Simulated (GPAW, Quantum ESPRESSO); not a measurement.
# S K-edge XANES of TiS2 (P-3m1), part 5 of 5

Aim: the S K edge of TiS2 (P-3m1) by two routes, a Lanczos recursion (XSpectra) and a sum over empty bands (GPAW), to see which features are robust.

Quantum ESPRESSO 7.5 and GPAW 26.7.0; core-hole supercells, plane-wave PAW LDA.

So far. Step 10 (The field without a hole (GPAW)): The mesh shows no gap, so the system is treated as a metal and the core electron is put at the Fermi level (neutral cell). Step 11 (Spectrum without a core hole, S atom 2 (GPAW)): Main maxima below 24 eV (height): 1.5 eV (1.65), 3.5 eV (2.65), 11.3 eV (1.52) and 21.8 eV (1.14). 

The database entry behind the starting cell is an old determination (1949), so it need not match the best structure at ambient conditions.

## (13) Spectrum with XCH, S atom 2 (GPAW)

Level of this step: X-ray absorption from dipole matrix elements to empty bands, plane-wave PAW LDA (GPAW).

The holes are 5.9 Å apart. The excited electron is kept in the cell, where it fills the lowest empty states and screens the hole. After the field has converged, empty bands are computed with the density fixed and the dipole matrix elements are summed.

File xas.py:

```python
import numpy as np
from ase import Atoms
from ase.parallel import parprint, paropen
from gpaw import GPAW, PW, FermiDirac, Mixer, MixerDif, setup_paths
from gpaw.test import gen
setup_paths.insert(0, '.')
gen('S', name='fch1s', xcname='LDA', corehole=(1, 0, 1), write_xml=True)
from gpaw.mpi import world
world.barrier()

atoms = Atoms('Ti3S6',
    cell=[[0, -5.90975736, 0],
     [5.118, -2.95487868, 0],
     [-1.706, 2.95487868, 5.695]],
    scaled_positions=[[0, 0, 0],
     [0.33333333, 0.33333333, 0],
     [0.66666667, 0.66666667, 0],
     [0.91666667, 0.58333333, 0.75],
     [0.25, 0.91666667, 0.75],
     [0.58333333, 0.25, 0.75],
     [0.75, 0.08333333, 0.25],
     [0.08333333, 0.41666667, 0.25],
     [0.41666667, 0.75, 0.25]],
    pbc=True)
atoms.calc = calc = GPAW(legacy_gpaw=True, mode=PW(500, force_complex_dtype=True), xc='LDA', setups={3: 'fch1s'},
    kpts={'size': (4, 4, 4), 'gamma': True}, occupations=FermiDirac(0.1),
    charge=-1, mixer=Mixer(0.1, 5, 50), maxiter=150,
    convergence={'density': 0.0001, 'eigenstates': 1e-6}, txt='scf.txt')
energy = atoms.get_potential_energy() + calc.get_reference_energy()
ef = calc.get_fermi_level()
out = dict(energy=energy, fermi=ef, forces=atoms.get_forces().tolist())
parprint(f'all-electron energy {energy:.4f} eV, Fermi level {ef:.4f} eV')
ev = np.array([[calc.get_eigenvalues(k, s) for k in range(len(calc.get_ibz_k_points()))] for s in range(calc.get_number_of_spins())])
out['homo'], out['lumo'], out['counts'] = ev[ev < ef].max(), ev[ev > ef].min(), sorted(set((ev < ef).sum((0, 2)).tolist()))
out['filled'] = (ev[:, 0] < ef).sum(1).tolist()

from ase.units import Ha
from gpaw.xas import dipole_matrix_elements
nb = int(calc.get_number_of_electrons() / 2) + 120
top, nb = nb, nb + 8 + nb // 12
nscf = calc.fixed_density(kpts={'size': (5, 5, 5), 'gamma': True}, nbands=nb,
    convergence={'bands': top, 'eigenstates': 1e-5}, maxiter=60, txt='nscf.txt')
cell = atoms.cell.array
ops = [cell.T @ U.T @ np.linalg.inv(cell.T) for U in nscf.wfs.kd.symmetry.op_scc]
E = np.arange(-6, 34, 0.1)
fwhm = np.interp(E, [4, 25], [0.9, 3.5])
Y, X, zero, highest = 0, 0, 1e9, 1e9
for spin in range(nscf.get_number_of_spins()):
    wfs = nscf.wfs
    A = dipole_matrix_elements(wfs.setups[3])
    eps = np.zeros((wfs.kd.nibzkpts, nb))
    d = np.zeros((3, A.shape[1], wfs.kd.nibzkpts, nb), complex)
    for kpt in wfs.kpt_u:
        if kpt.s == spin and 3 in kpt.P_ani:
            eps[kpt.k] = kpt.eps_n * Ha
            d[:, :, kpt.k] = (kpt.weight * wfs.nspins / 2) ** 0.5 * np.inner(A, kpt.P_ani[3])
    world.sum(eps)
    world.sum(d)
    T = np.einsum('amkn,bmkn->abkn', d, d.conj()).real
    T = sum(np.einsum('ai,ijkn,bj->abkn', R, T, R) for R in ops) / len(ops)
    empty = eps > ef
    zero, highest = min(zero, eps[empty].min()), min(highest, eps[:, top - 1].min())
    lines = [(eps, T, empty)] if spin == 0 else lines + [(eps, T, empty)]
for eps, T, empty in lines:
    f = np.einsum('aakn->akn', T).reshape(3, -1)
    x = eps.ravel() - zero
    w = np.interp(x, E, fwhm) / 2.35482
    g = np.exp(-0.5 * ((E[:, None] - x) / w) ** 2) / (w * (2 * np.pi) ** 0.5)
    Y = Y + (f * empty.ravel()) @ g.T
    X = X + (f * ~empty.ravel()) @ g.T
out.update(E=E.round(2).tolist(), xas=Y.tolist(), xes=X.tolist(), zero=zero, valid=highest - zero, nk=len(eps), nb=nb)
for i in range(0, len(E), 10):
    parprint(f'{E[i]:7.2f}', *(f'{v:10.3e}' for v in Y[:, i]))
import json
with paropen('out.json', 'w') as f:
    json.dump(out, f)
```

Run with:

```console
$ OMP_NUM_THREADS=1 mpirun -n 4 gpaw python xas.py
```

Numbers of over 12 decimals in the logs are rounded to 6 here.

Output:

```text
Input parameters:
  charge: -1
  convergence: {density: 0.0001,
                eigenstates: 1e-06}
  kpts: {gamma: True,
         size: (4, 4, 4)}
  maxiter: 150
  mixer: {backend: pulay,
          beta: 0.1,
          method: separate,
          nmaxold: 5,
          weight: 50}
  mode: {ecut: 500.0,
         force_complex_dtype: True,
         name: pw}
  occupations: {fixmagmom: False,
                name: fermi-dirac,
                width: 0.1}
  setups: {3: fch1s}

Initialize ...

[... PAW data sets ...]

Reference energy: -131984.320973  # eV

Spin-paired calculation

[... convergence settings ...]
Symmetries present (total): 1
  [... symmetry matrices ...]

64 k-points: 4 x 4 x 4 Monkhorst-Pack grid + [1/8,1/8,1/8]
36 k-points in the irreducible part of the Brillouin zone
       k-points in crystal coordinates                weights
   0:     0.00000000    0.00000000    0.00000000          1/64
   1:     0.00000000    0.00000000    0.25000000          2/64
   2:     0.00000000    0.00000000    0.50000000          1/64
   3:     0.00000000    0.25000000   -0.25000000          2/64
   4:     0.00000000    0.25000000    0.00000000          2/64
   5:     0.00000000    0.25000000    0.25000000          2/64
   6:     0.00000000    0.25000000    0.50000000          2/64
   7:     0.00000000    0.50000000    0.00000000          1/64
   8:     0.00000000    0.50000000    0.25000000          2/64
   9:     0.00000000    0.50000000    0.50000000          1/64
          ...
  35:     0.50000000    0.50000000    0.50000000          1/64

Wave functions: Plane wave expansion
  Cutoff energy: 500.000 eV
  Number of coefficients (min, max): 4362, 4400
  Pulay-stress correction: 0.000000 eV/Ang^3 (de/decut=0.000000)
  Using FFTW library
  Wavefunction extrapolation:
    Improved wavefunction reuse through dual PAW basis

Occupation numbers: Fermi-Dirac:
  width: 0.1000  # eV

Eigensolver
   Davidson(niter=2)

Densities:
  Coarse grid: 32*32*35 grid
  Fine grid: 64*64*70 grid
  Total Charge: 0.000000

Density mixing:
  Method: separate
  Backend: pulay
  Linear mixing parameter: 0.1
  old densities: 5
  Width of damping distribution: 1.1
  Damping of long wavelength oscillations: 50

[... Hamiltonian set-up ...]
Number of atoms: 9
Number of atomic orbitals: 63
Number of bands in calculation: 48
Number of valence electrons: 73
Bands to converge: occupied

... initialized

Initializing position-dependent things.

Density initialized from atomic densities
Creating initial wave functions:
  48 bands from LCAO basis set

         S        S

            S
              S
        S  Ti    S

             Ti
               Ti

Atomic positions and initial magnetic moments

Positions:
   0 Ti     0.000000    0.000000    0.000000    ( 0.0000,  0.0000,  0.0000)
   1 Ti     1.706000   -2.954879    0.000000    ( 0.0000,  0.0000,  0.0000)
   2 Ti     3.412000   -5.909757    0.000000    ( 0.0000,  0.0000,  0.0000)
   3 S      1.706000   -4.924798    4.271250    ( 0.0000,  0.0000,  0.0000)
   4 S      3.412000   -1.969919    4.271250    ( 0.0000,  0.0000,  0.0000)
   5 S      0.000000   -1.969919    4.271250    ( 0.0000,  0.0000,  0.0000)
   6 S     -0.000000   -3.939838    1.423750    ( 0.0000,  0.0000,  0.0000)
   7 S      1.706000   -0.984960    1.423750    ( 0.0000,  0.0000,  0.0000)
   8 S      3.412000   -3.939838    1.423750    ( 0.0000,  0.0000,  0.0000)

Unit cell:
           periodic     x           y           z      points  spacing
  1. axis:    yes    0.000000   -5.909757    0.000000    32     0.1532
  2. axis:    yes    5.118000   -2.954879    0.000000    32     0.1532
  3. axis:    yes   -1.706000    2.954879    5.695000    35     0.1627

  Lengths:   5.909757   5.909757   6.638883
  Angles:  116.428887 116.428887  60.000000

Effective grid spacing dv^(1/3) = 0.1688

iter:   1   -78.374282
iter:   2   -76.820814   -0.81  -1.20
iter:   3   -75.263709   -1.07  -1.24
iter:   4   -74.821059   -1.44  -1.36
iter:   5   -74.762307   -1.45  -1.53
iter:   6   -74.734230   -2.22  -1.77
iter:   7   -74.735973c  -2.97  -2.22
iter:   8   -74.726558c  -2.85  -2.38
iter:   9   -74.726251c  -3.97  -2.77
iter:  10   -74.725769c  -4.39  -2.83
iter:  11   -74.725632c  -4.41  -2.93
iter:  12   -74.725544c  -5.20  -3.27
iter:  13   -74.725521c  -5.54  -3.42
iter:  14   -74.725517c  -5.82  -3.54
iter:  15   -74.725511c  -6.39c -3.64
iter:  16   -74.725508c  -6.52c -3.72
iter:  17   -74.725507c  -6.60c -3.96
iter:  18   -74.725504c  -6.78c -4.27c

Converged after 18 iterations.

Dipole moment: (0.026145, -0.538641, 0.224871) |e|*Ang

Energy contributions relative to reference atoms: (reference = -131984.320973)

Kinetic:        +64.405128
Potential:      -74.980502
External:        +0.000000
XC:             -64.044820
Entropy (-ST):   -0.153426
Local:           -0.028596
SIC:             +0.000000
--------------------------
Free energy:    -74.802217
Extrapolated:   -74.725504

Showing only first 2 kpts
 Kpt  Band  Eigenvalues  Occupancy
  0    34      5.36264    1.99140
  0    35      5.36265    1.99140
  0    36      6.14228    0.17387
  0    37      6.14239    0.17370

  1    34      5.27195    1.99652
  1    35      5.29944    1.99542
  1    36      6.13219    0.19058
[...]
Fermi level: 5.90712

No gap
No difference between direct/indirect transitions

Forces in eV/Ang:
  0 Ti    0.98860   -0.57767    0.53844
  1 Ti   -0.99456   -0.56734    0.53844
  2 Ti    0.00596    1.14497    0.53847
  3 S    -0.00000    0.00001   -0.51658
  4 S    -0.00001   -0.00002    0.32781
  5 S     0.00001   -0.00002    0.30424
  6 S     0.01575    0.04959   -0.57742
  7 S    -0.05080   -0.01111   -0.57742
  8 S     0.03505   -0.03841   -0.57740
Scalar-relativistic atomic LDA calculation for S (Sulfur, Z=16)
Core hole in 1s state (1s occupation: 1.0)
450 radial gridpoints.
|------------------------------------------------|
|------------------------------------------------|
[... the atom generator's iteration count ...]

Energy contributions:
-------------------------
Kinetic:     +307.027779
XC:           -20.036781
Potential:   -593.463960
-------------------------
Total:       -306.472962

state      eigenvalue         ekin         rmax
-----------------------------------------------
1s^1.0 :   -94.587655   125.271961        0.063
2s^2.0 :    -9.346963    20.537295        0.374
2p^6.0 :    -7.528664    20.376522        0.303
3s^2.0 :    -1.141348     3.532854        1.290
3p^4.0 :    -0.722112     2.839097        1.384
-----------------------------------------------
(units: Bohr and Hartree)

Generating PAW setup
Kinetic energy of the core from tauc = 289.375410
Cutoffs:
rc(s)=1.840
rc(p)=1.850
rc(d)=1.700
rc(vbar)=1.720
rc(comp)=1.430
rc(nct)=1.850

Kinetic energy of the core states: 288.605682
Charge: 1.0
Core electrons: 9.0
Valence electrons: 6.0
Pseudo-core charge: 0.024693
Shape function alpha=4.890
Pseudo-electron charge 6.344591
state    eigenvalue         norm
--------------------------------
3s(2) :    -1.141348     1.235204
*s    :    -0.141348
3p(4) :    -0.722112     0.962372
*p    :     0.277888
*d    :     0.000000
--------------------------------

Diagonalizing with gridspacing h=0.050

state   all-electron     PAW
-------------------------------
3s:      -1.141348    -1.142157
3p:      -0.722112    -0.722797
*d:                   -0.153507
*f:                   -0.016109
-------------------------------
all-electron energy -132059.0465 eV, Fermi level 5.9071 eV
[...]
31.00  1.963e-06  1.963e-06  2.355e-06
  32.00  2.093e-06  2.093e-06  2.691e-06
  33.00  2.305e-06  2.305e-06  3.004e-06
```

The S K spectrum, S atom 2, excited-electron core hole (neutral cell) (energy from the lowest empty level; intensity scaled to a mean of 1 over the first 20 eV; polarised curves are means over the symmetry-equivalent atoms):

```csv
E (eV),isotropic,ε ⊥ c,ε ∥ c
-2.0,0.00,0.00,0.00
-1.4,0.00,0.00,0.00
-0.8,0.01,0.01,0.02
-0.2,0.25,0.23,0.28
0.4,0.86,0.94,0.71
1.0,1.32,1.47,1.03
1.6,0.89,0.86,0.93
2.2,0.98,1.09,0.78
2.8,2.20,2.39,1.82
3.4,1.21,1.07,1.50
4.0,0.26,0.15,0.47
4.6,0.02,0.01,0.04
5.2,0.06,0.04,0.10
5.8,0.26,0.22,0.36
6.4,0.61,0.53,0.76
7.0,0.93,0.86,1.07
7.6,1.26,1.26,1.27
8.2,1.47,1.52,1.38
8.8,1.59,1.63,1.51
9.4,1.64,1.69,1.53
10.0,1.60,1.68,1.44
10.6,1.51,1.57,1.40
11.2,1.38,1.38,1.37
11.8,1.18,1.17,1.20
12.4,0.99,0.99,0.97
13.0,0.86,0.89,0.80
13.6,0.78,0.81,0.70
14.2,0.73,0.76,0.67
14.8,0.73,0.75,0.70
15.4,0.79,0.79,0.78
16.0,0.86,0.86,0.87
16.6,0.93,0.92,0.95
17.2,0.96,0.94,1.01
17.8,0.98,0.94,1.07
18.4,1.01,0.96,1.11
19.0,1.06,1.03,1.14
19.6,1.13,1.11,1.16
20.2,1.17,1.18,1.16
20.8,1.18,1.21,1.14
21.4,1.16,1.19,1.09
22.0,1.10,1.13,1.02
22.6,1.01,1.04,0.95
23.2,0.92,0.93,0.89
23.8,0.83,0.83,0.84
24.4,0.77,0.76,0.79
25.0,0.74,0.74,0.76
25.6,0.74,0.74,0.74
26.2,0.75,0.77,0.72
26.8,0.77,0.79,0.72
27.4,0.78,0.81,0.73
28.0,0.79,0.81,0.74
28.6,0.79,0.81,0.75
29.2,0.79,0.80,0.77
29.8,0.80,0.79,0.82
30.4,0.82,0.79,0.88
31.0,0.85,0.80,0.96
31.6,0.90,0.83,1.04
```

Main maxima below 24 eV (height): 1.1 eV (1.32), 2.8 eV (2.20), 9.4 eV (1.64) and 20.7 eV (1.18). 

The total-energy difference is 2472.76 eV. With the free-atom term of -16.82 eV for this edge, the photon energy is 2455.94 eV.

## (14) The two programs side by side

The line shapes differ (Lorentzian half width 0.4 eV up to 4 eV, rising linearly to 1.75 eV at 25 eV (not a setting of the program: the run's 0.4 eV curve was folded afterwards with a further Lorentzian above 4 eV), against Gaussian full width 0.9 eV up to 4 eV, rising linearly to 3.5 eV at 25 eV), so both get a further Gaussian of 1.5 eV full width before they are compared; the Lorentzian tails remain.

```csv
E (eV),XSpectra,GPAW
-2.00,0.09,0.00
-1.25,0.16,0.04
-0.50,0.34,0.24
0.25,0.67,0.68
1.00,0.94,1.01
1.75,1.06,1.13
2.50,1.25,1.40
3.25,1.13,1.24
4.00,0.68,0.55
4.75,0.42,0.17
5.50,0.47,0.23
6.25,0.69,0.54
7.00,0.97,0.92
7.75,1.21,1.27
8.50,1.37,1.49
9.25,1.44,1.59
10.00,1.43,1.57
10.75,1.35,1.46
11.50,1.22,1.27
12.25,1.07,1.05
13.00,0.96,0.88
13.75,0.88,0.78
14.50,0.86,0.75
15.25,0.87,0.79
16.00,0.91,0.86
16.75,0.95,0.93
17.50,0.97,0.97
18.25,1.00,1.01
19.00,1.03,1.07
19.75,1.06,1.13
20.50,1.07,1.16
21.25,1.05,1.15
22.00,1.01,1.08
22.75,0.94,0.98
23.50,0.87,0.88
24.25,0.82,0.80
25.00,0.80,0.76
25.75,0.79,0.75
26.50,0.80,0.76
27.25,0.80,0.78
28.00,0.81,0.78
28.75,0.82,0.79
29.50,0.83,0.80
30.25,0.85,0.82
31.00,0.89,0.86
31.75,0.93,0.92
```

```csv
,XSpectra,GPAW
k mesh of the spectrum,6×6×6,5×5×5
cutoff (eV),707,500
"highest intensity below 16 eV after the common broadening, eV (height)",9.5 (1.44),9.5 (1.59)
"zero, corrected photon energy (eV)",2456.4,2455.9
"core time, hole field and spectrum",33 min,–
```

## (15) With and without the hole

XSpectra's curves. Both curves are counted from their own zero, so only the shift of weight within the empty states shows.

```csv
E (eV),no hole,XCH
-2.0,0.07,0.06
-1.0,0.13,0.12
0.0,0.50,0.49
1.0,1.11,1.10
2.0,1.08,0.80
3.0,1.65,1.58
4.0,1.30,0.45
5.0,0.31,0.23
6.0,0.28,0.45
7.0,0.57,0.93
8.0,0.91,1.32
9.0,1.25,1.54
10.0,1.35,1.59
11.0,1.45,1.53
12.0,1.52,1.10
13.0,1.15,0.93
14.0,0.91,0.78
15.0,0.80,0.78
16.0,0.77,0.92
17.0,0.87,1.04
18.0,1.04,0.95
19.0,0.90,1.07
20.0,1.05,1.27
21.0,1.25,1.28
22.0,1.20,1.22
23.0,1.25,1.01
24.0,0.83,0.73
25.0,0.83,0.78
26.0,0.71,0.79
27.0,0.75,0.84
28.0,0.85,0.85
29.0,0.76,0.81
30.0,0.69,0.80
31.0,0.72,0.86
32.0,0.81,1.04
```

With each curve scaled to its own mean, the area from −2 to 6 eV with the hole is 5.0 against 6.2, and the centre of weight from −1 to 20 eV moves by +0.4 eV (first and strongest maxima below 20 eV: 1.5 eV (1.40), 3.3 eV (2.07) and 11.6 eV (1.64) without the hole, 1.1 eV (1.12), 2.8 eV (1.74), 9.8 eV (1.63) and 11.0 eV (1.53) with it): the near-edge weight falls against the higher-lying part.

## (16) Outcome

```json
{
  "absorber and edge": "S K, atom 2 of the ground-state input (counted from 1)",
  "surroundings": "3 Ti at 2.43 Å (pyramidal, site symmetry 3m)",
  "highest intensity below 16 eV (XSpectra, narrow line)": "2.8 eV above the zero, height 1.74",
  "photon energy of the zero, with the added terms": "2456.4 eV (raw 2473.2 eV; LDA puts this hole about 9 eV below PBE, itself good to a few eV)"
}
```

The two programs agree on the overall shape: 13 % r.m.s. remains over the first 14 eV after a relative shift of 0.0 eV, and their photon-energy zeros differ by 0.5 eV. What differs may come from the PAW partial waves, meshes, cutoffs and line shapes. In XSpectra the S K edge of atom 2, with 3 Ti at 2.43 Å (pyramidal, site symmetry 3m), has its highest intensity of the first 16 eV at 2.8 eV above the zero, near 2459 eV in photon energy (LDA puts this hole about 9 eV below PBE, itself good to a few eV), 1.7 times the mean level of the first 20 eV (Lorentzian half width 0.4 eV). In XSpectra: With each curve scaled to its own mean, the area from −2 to 6 eV with the hole is 5.0 against 6.2, and the centre of weight from −1 to 20 eV moves by +0.4 eV (first and strongest maxima below 20 eV: 1.5 eV (1.40), 3.3 eV (2.07) and 11.6 eV (1.64) without the hole, 1.1 eV (1.12), 2.8 eV (1.74), 9.8 eV (1.63) and 11.0 eV (1.53) with it): the near-edge weight falls against the higher-lying part. In GPAW: With each curve scaled to its own mean, the area from −2 to 6 eV with the hole is 5.0 against 6.5, and the centre of weight from −1 to 20 eV moves by +0.4 eV (first and strongest maxima below 20 eV: 1.5 eV (1.65), 3.5 eV (2.65) and 11.3 eV (1.52) without the hole, 1.1 eV (1.32), 2.8 eV (2.20) and 9.4 eV (1.64) with it): the near-edge weight falls against the higher-lying part. In XSpectra, at the S K edge of atom 2 polarisation matters most near 2.7 eV, where the curves differ by 0.4 on this scale. 3 further runs of this session are left out of this account as redundant. The unit cell's mesh shows no gap over 0.35 eV. That is right for a metallic compound; for a small-gap or correlated insulator it would be the fault of the functional or of the assumed magnetic order, and the hole would be screened too well. The holes are only 5.9 Å apart, so the shape is probably not converged with cell size; no larger cell was run here. Lifetime broadening is put in by hand, and intensities beyond about 20 eV depend on it and on the partial waves. The structure is a published determination, not relaxed.

[Banner, clock and machine lines of the logs are left out without a mark of their own.]

[Logs are printed without paths, hosts, clocks, repeated set-up lines and the standing remarks that a program may print on its own settings, such as how far it seeks lower states.]

[Hosts, paths, dates, database ids (printed as entryN), source tags and the programs' standing remarks are cut or masked in the printed files.]

[Lists of maxima count a maximum above −3 eV only where it reaches 4 % of the highest in the window and stands out from its surroundings by 2 % of it (1.5 % where it reaches 55 %); shoulders and weaker maxima are passed over, and of the rest the first, up to two pre-edge ones and the few strongest are named.]
